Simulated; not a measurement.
# Effective band structure of Ba2CaMoO6, part 3 of 4

Aim: the bands of Ba2CaMoO6 unfolded onto the small cell's zone, to see what the superstructure does to them.

DFT, r2SCAN, plane-wave PAW, default files, scalar-relativistic (the session's first sound run).

So far: Set-up; Unfolding onto the small cell.

## (2) Unfolding onto the small cell (continued)

States with weight above 0.08 nearest the zero at Γ of the zone, within the window kept, -4.7 to 7.6 eV (levels that the program groups as degenerate share a row):

```
E (eV)  weight, total  spin
 -1.83           2.54  down
 -1.83           2.54    up
 -1.10           2.74  down
 -1.10           2.74    up
 -0.34           2.42  down
 -0.34           2.42    up
  0.00           0.27  down
  0.00           0.27    up
  2.92           1.65  down
  2.92           1.65    up
```

States with weight above 0.08 nearest the zero at R of the zone, within the window kept, -4.7 to 7.6 eV (levels that the program groups as degenerate share a row):

```
E (eV)  weight, total  spin
 -1.83           0.46  down
 -1.83           0.46    up
 -1.10           0.26  down
 -1.10           0.26    up
 -0.34           0.58  down
 -0.34           0.58    up
  0.00           2.73  down
  0.00           2.73    up
  2.92           1.35  down
  2.92           1.35    up
```

The starting moments died away, so the state found is non-magnetic.

## (3) With spin–orbit coupling

This step: DFT, r2SCAN, plane-wave PAW, default files, with spin-orbit coupling.

Spin–orbit coupling splits and shifts levels of heavy atoms, so the bands are solved again with spinors.

The input, input.yaml:

```yaml
crystal:
  lattice:
    - [0.0, 4.1900565, 4.1900565]
    - [4.1900565, 0.0, 4.1900565]
    - [4.1900565, 4.1900565, 0.0]
  atoms:
    - { symbol: Ba, position: [0.75, 0.75, 0.75] }
    - { symbol: Ba, position: [0.25, 0.25, 0.25] }
    - { symbol: Mo, position: [0.5, 0.5, 0.5], spin: 0.6, spin_axis: [0, 0, 1] }
    - { symbol: Ca, position: [0.0, 0.0, 0.0] }
    - { symbol: O, position: [0.72814, 0.72814, 0.27186] }
    - { symbol: O, position: [0.27186, 0.27186, 0.72814] }
    - { symbol: O, position: [0.72814, 0.27186, 0.72814] }
    - { symbol: O, position: [0.27186, 0.72814, 0.72814] }
    - { symbol: O, position: [0.27186, 0.72814, 0.27186] }
    - { symbol: O, position: [0.72814, 0.27186, 0.27186] }
magnetization:
  noncollinear: true
  spin_orbit: true
kpoints:
  mp_grid: { grid: [6, 6, 6] }
scf:
  occupations: { method: fermi_dirac, width: 0.02 }
  n_extra_bands: 20
hamiltonian:
  xc: r2scan
  pseudopotentials: { kind: paw_fr }
output:
  forces: true
  stress: true
  eigenstates:
    kpoints:
      - [0.0, 0.0, 0.0]
      - [0.0625, 0.0, 0.0625]
      - [0.125, 0.0, 0.125]
      - [0.1875, 0.0, 0.1875]
      - [0.25, 0.0, 0.25]
      - [0.3125, 0.0, 0.3125]
      # [... 45 more points ...]
      - [-0.375, -0.375, 0.0]
      - [-0.4375, -0.4375, 0.0]
    e_range: [-9.0, 7.0]
    unfold: { supercell_matrix: [[0, 1, 1], [1, 0, 1], [1, 1, 0]] }
```

On the command line:

```console
> dft run input.yaml --threads 4 --pin off --max-ram 10240MiB --backend cpu --events-out ev --progress --plain --runs-dir out
```

Numbers of over 12 decimals in the logs are rounded to 6 here.

The program printed:

```text
[...]
Crystal: 10 atoms, lattice volume = 147.126 Å³
Basis set: ecut = 500 eV, 3719 PW (Γ), exchange–correlation on 180×180×180 points (64 copies of the dense FFT grid, shifted against one another)
Bands: 100, of which v1, the nominal top of the filled ones, is band 80 counted from 1 (79 counted from 0)
Symmetry: 8 space group operations + 8 with time reversal
[...]
k-points: 30 of 216 (time reversal used)
Projection manifold: j_resolved (fully-relativistic pseudo-atomic orbitals)
[...]
Starting moments: Σ|m| = 0.6 μB on 1 of 10 sites
[...]
SCF iter   1: F=—  HF=-22120.293756 eV  |F-HF|=—  |Δ(HF+E_count)|=         —  Δρ=1.03e-1  dr2=4.25e1  dr2_τ=4.11e-1  dr2_m=1.44e-1  ethr=3.10e-3  |M|=5.02e-5 ∫|m|=1.01e-1 μB  |m|>n=0.0e0 m-floor=0.0e0 τ_xc=0.0e0  β_m=1.00  ⟨swp⟩=9.7  Hψ=17737  notcnv=0  defer=103
[...]
spin=Noncollinear: Resta preconditioning applied to the charge; magnetization (m_x, m_y, m_z) channels mix plain (no charge-response kernel on spin).
SCF iter   2: F=—  HF=-22112.488263 eV  |F-HF|=—  |Δ(HF+E_count)|=    7.81e0  Δρ=6.02e-2  dr2=1.25e1  dr2_τ=9.19e-2  dr2_m=4.06e-4  ethr=3.10e-3  |M|=2.11e-5 ∫|m|=4.66e-2 μB  |m|>n=0.0e0 m-floor=0.0e0 τ_xc=6.2e-7  β_m=1.00  ⟨swp⟩=4.8  Hψ=7448  notcnv=0  defer=423  κ⁻¹=1.0e0(r=1)
[...]
SCF iter   8: F=—  HF=-22110.228450 eV  |F-HF|=—  |Δ(HF+E_count)|=   8.06e-4  Δρ=2.89e-4  dr2=1.09e-4  dr2_τ=1.67e-5  dr2_m=2.31e-6  ethr=2.37e-6  |M|=7.69e-7 ∫|m|=1.17e-2 μB  |m|>n=0.0e0 m-floor=0.0e0 τ_xc=1.1e-7  β_m=0.30  ⟨swp⟩=2.1  Hψ=5126  notcnv=0  defer=425
[...]
spin-set hold released at iteration 8 (site moments contracting): the magnetisation degrees of freedom join the quasi-Newton model from the next iteration; the mixer history was flushed
SCF iter   9: F=—  HF=-22110.228577 eV  |F-HF|=—  |Δ(HF+E_count)|=   1.27e-4  Δρ=2.13e-4  dr2=4.45e-5  dr2_τ=1.41e-6  dr2_m=3.52e-6  ethr=1.36e-7  |M|=1.02e-6 ∫|m|=9.70e-3 μB  |m|>n=0.0e0 m-floor=0.0e0 τ_xc=6.4e-8  β_m=0.30  ⟨swp⟩=2.0  Hψ=4021  notcnv=0  defer=425  κ⁻¹=1.0e0(r=1)
[...]
SCF iter  17: F=-22110.228868 eV  HF=-22110.228868 eV  |F-HF|=2.04e-10  |Δ(HF+E_count)|=  1.78e-10  Δρ=3.70e-7  dr2=8.05e-11  dr2_τ=9.74e-12  dr2_m=4.61e-11  ethr=1.00e-12  |M|=1.76e-9 ∫|m|=1.26e-5 μB  |m|>n=0.0e0 m-floor=0.0e0 τ_xc=1.5e-14  ⟨swp⟩=2.4  Hψ=5544  notcnv=0
[...]
SCF 1 converged in 17 iterations: F = -22110.228868 eV  dr2 = 8.05e-11
[...]
NSCF: frozen V_eff on 53 k-points
SCF converged after 17 iterations
Stability not checked: this state was not tested for a lower state beside it, because the mixer in use, unlike msr1, does not test its closes by its own steps (another_mixer; see scf.mixing.algorithm and scf.lower_state_search)
Magnetization: |M| = 0.0000 μB,  M = (+0.0000, -0.0000, -0.0000) μB
Absolute magnetization: 0.0000 μB (∫|m|, with the PAW one-centre terms)
  site 0: m = (+0.0000, -0.0000, +0.0000) μB, |m| = 0.0000 μB  (R = 1.22 Å)
  site 1: m = (-0.0000, +0.0000, +0.0000) μB, |m| = 0.0000 μB  (R = 1.22 Å)
  site 2: m = (-0.0000, -0.0000, +0.0000) μB, |m| = 0.0000 μB  (R = 0.79 Å)
  site 3: m = (-0.0000, -0.0000, +0.0000) μB, |m| = 0.0000 μB  (R = 0.94 Å)
  site 4: m = (+0.0000, +0.0000, -0.0000) μB, |m| = 0.0000 μB  (R = 0.79 Å)
  site 5: m = (-0.0000, -0.0000, -0.0000) μB, |m| = 0.0000 μB  (R = 0.79 Å)
  site 6: m = (-0.0000, -0.0000, -0.0000) μB, |m| = 0.0000 μB  (R = 0.79 Å)
  site 7: m = (+0.0000, -0.0000, -0.0000) μB, |m| = 0.0000 μB  (R = 0.79 Å)
  site 8: m = (+0.0000, +0.0000, -0.0000) μB, |m| = 0.0000 μB  (R = 0.79 Å)
  site 9: m = (-0.0000, +0.0000, -0.0000) μB, |m| = 0.0000 μB  (R = 0.79 Å)
Free energy (F): -22110.228868 eV
[...]
Internal energy: -22110.228868 eV  (E = F + TS)
E sigma→0 (E₀):  -22110.228868 eV
Fermi energy:    10.126456 eV
[...]
--- Forces (eV/Å), atoms counted from 1 ---
  atom   1  Ba     0.00000000     0.00000000     0.00000000
  atom   2  Ba     0.00000000     0.00000000     0.00000000
  atom   3  Mo     0.00000000    -0.00000000    -0.00000000
  atom   4  Ca    -0.00000000    -0.00000000     0.00000000
  atom   5  O      0.00000000     0.00000000     0.26431154
  atom   6  O     -0.00000000     0.00000000    -0.26431154
  atom   7  O      0.00000000     0.26431155     0.00000000
  atom   8  O      0.26431155     0.00000000     0.00000000
  atom   9  O      0.00000000    -0.26431155     0.00000000
  atom  10  O     -0.26431155     0.00000000     0.00000000
  max |Σ_I F_I| component: 5.55e-17 eV/Å
--- Stress (GPa, compression-positive) ---
        1.032774       0.000000       0.000000
        0.000000       1.032774       0.000000
        0.000000       0.000000       1.032775
  P = ⅓ Tr σ = 1.0328 GPa (10.328 kbar)
--- Band table (eV; the first three rows and the last of 30) ---
  k-point 0: bands = [... 76 lower, 8.8496, 8.8496, 8.8496, 8.8496, 11.7452, 11.7452, 11.7452, 11.7452, ... 16 higher]
  k-point 1: bands = [... 76 lower, 8.7491, 8.7491, 8.7829, 8.7829, 11.8057, 11.8057, 11.8553, 11.8553, ... 16 higher]
  k-point 2: bands = [... 76 lower, 8.5267, 8.5267, 8.6340, 8.6340, 11.9458, 11.9458, 12.0359, 12.0359, ... 16 higher]
  k-point 29: bands = [... 76 lower, 8.3174, 8.3174, 8.7975, 8.7976, 11.3883, 11.3883, 12.4435, 12.4435, ... 16 higher]
```

It took 2.7 min on 4 threads of Intel Xeon Platinum 8488C (Sapphire Rapids), shared host; peak memory 2.7 GiB; 11 min of CPU time.

This step gave:

* free energy: -22110.2289 eV
* symmetry operations: 8
* pressure: 1.033 GPa
* gap on the k-mesh: 2.539 eV

A(k,E), total over k along the path and E. Zero: valence-band maximum.

Ten even steps from '0' (0.0 eV⁻¹) to '9' (7.5 eV⁻¹), each cell a mean:
```
244456532365424456633776534542
213432122224121241376311266322
024000000002301400000000000000
530000000000355000000000000000
000000000000000000000000000000
001222122210000000000001210012
443112311134444443333333123211
111111011100111000011000111111
000000000000000000000000000000
000000000000000000000000000000
100000001000011000132100022111
865433344444687446877863368754
997778899978998864211358832369
778765422357877874211245531232
234566421234323432100135621111
111222222222111123232222222222
222333344443222346788764368754
222223455532222223444433334455
000000001000000000000000000001
000000000000000000000000000000
000000000000000000000000000000
000000000000000000000000000000
```
Columns: k along the path (Å⁻¹) from 0 to 5.67 (not evenly spaced); rows upwards: E (eV) from -7.42 to 7.55.

Peaks of A(k,E) at the labelled points: for each region the eleven nearest the zero at most, each over 6 % of that point's highest, and the highest may be left out; weight and spread sum the levels within three half widths or 0.3 eV, so near peaks share levels. Peaks of the spectral function:

```
point  weight on  E (eV)  A (1/eV)  weight near the peak  rms spread of levels (eV)
    Γ      total   -4.36     2.847                 1.249                          0
    Γ      total   -3.62     2.478                 1.607                      0.122
    Γ      total   -3.42     2.412                 1.607                      0.122
    Γ      total   -1.76     8.965                 5.073                      0.112
    Γ      total    -1.1      12.5                 5.477                      0.007
    Γ      total   -0.34     10.09                 5.376                      0.112
    Γ      total    2.92     6.925                 3.308                      0.025
    Γ      total    5.16     8.535                 3.981                          0
    Γ      total    6.86      4.48                 2.104                      0.021
    X      total   -4.66     2.816                 1.979                      0.155
    X      total   -4.38     2.665                 1.979                      0.155
    X      total   -3.72     3.915                 1.681                      0.029
    X      total   -3.24     2.575                 0.902                          0
    X      total   -2.16     8.569                 5.108                      0.118
    X      total   -1.72     6.122                 5.296                      0.192
    X      total      -1      8.13                 4.982                      0.195
    X      total   -0.56      7.18                  5.22                       0.21
    X      total    2.54     2.454                 1.087                          0
    X      total    3.64     4.083                  2.08                      0.049
    X      total     6.8     5.052                 2.345                      0.066
    M      total   -4.38     7.144                 4.021                       0.13
    M      total   -3.72     5.403                 2.319                      0.029
    M      total   -3.24     3.023                 1.098                          0
    M      total   -2.16     1.917                 0.892                      0.111
    M      total   -1.02     13.26                 7.018                      0.128
    M      total   -0.58     3.876                 4.396                      0.188
    M      total   -0.06     4.414                 1.823                          0
    M      total    2.54     2.077                 0.913                          0
    M      total    3.64     3.766                  1.92                      0.049
    M      total    6.62     3.622                 1.655                      0.035
    R      total   -4.36     6.305                 2.751                          0
    R      total    -3.6     8.958                 6.393                      0.121
    R      total   -3.42     9.071                 6.393                      0.121
    R      total   -1.76     1.793                 0.927                      0.113
    R      total    -1.1     1.575                 0.523                      0.007
    R      total       0     12.05                 6.624                       0.13
    R      total    2.92     5.626                 2.692                      0.025
    R      total    6.78     11.91                 5.896                      0.035
```

Edge weights, by row:

```
state (among the solved points)  E (eV)   k1   k2   k3  weight
                    valence top       0  0.5  0.5  0.5    0.91
                    valence top       0    0    0    0    0.09
              conduction bottom   2.539    0  0.5    0   0.544
              conduction bottom   2.539  0.5    0  0.5   0.456
```

Levels are drawn here with a half width of 0.15 eV, so heights of A(k,E) don't compare between steps with other widths.

Side by side:

```
              quantity  this run  base run  difference
gap on the k-mesh (eV)    2.5387    2.5449    -0.00618
```

At this level the gap is 2.54 eV on the k-mesh of the self-consistent run, which can miss the band edges. Forces of up to 0.26 eV/Å remain, so this geometry is not at rest at this level. No moment survives the cycle: this start ends non-magnetic.

[end of part 3 of 4]

[Logs are printed without paths, hosts, clocks, repeated set-up lines and the standing remarks that a program may print on its own settings, such as how far it seeks lower states.]

[Hosts, paths, dates, database ids (printed as entryN), source tags and the programs' standing remarks are cut or masked in the printed files.]

[Maps of the electrostatic potential energy from the program leave out the sawtooth potential of an applied field or a dipole correction, so their vacuum need not be flat; work functions include it.]
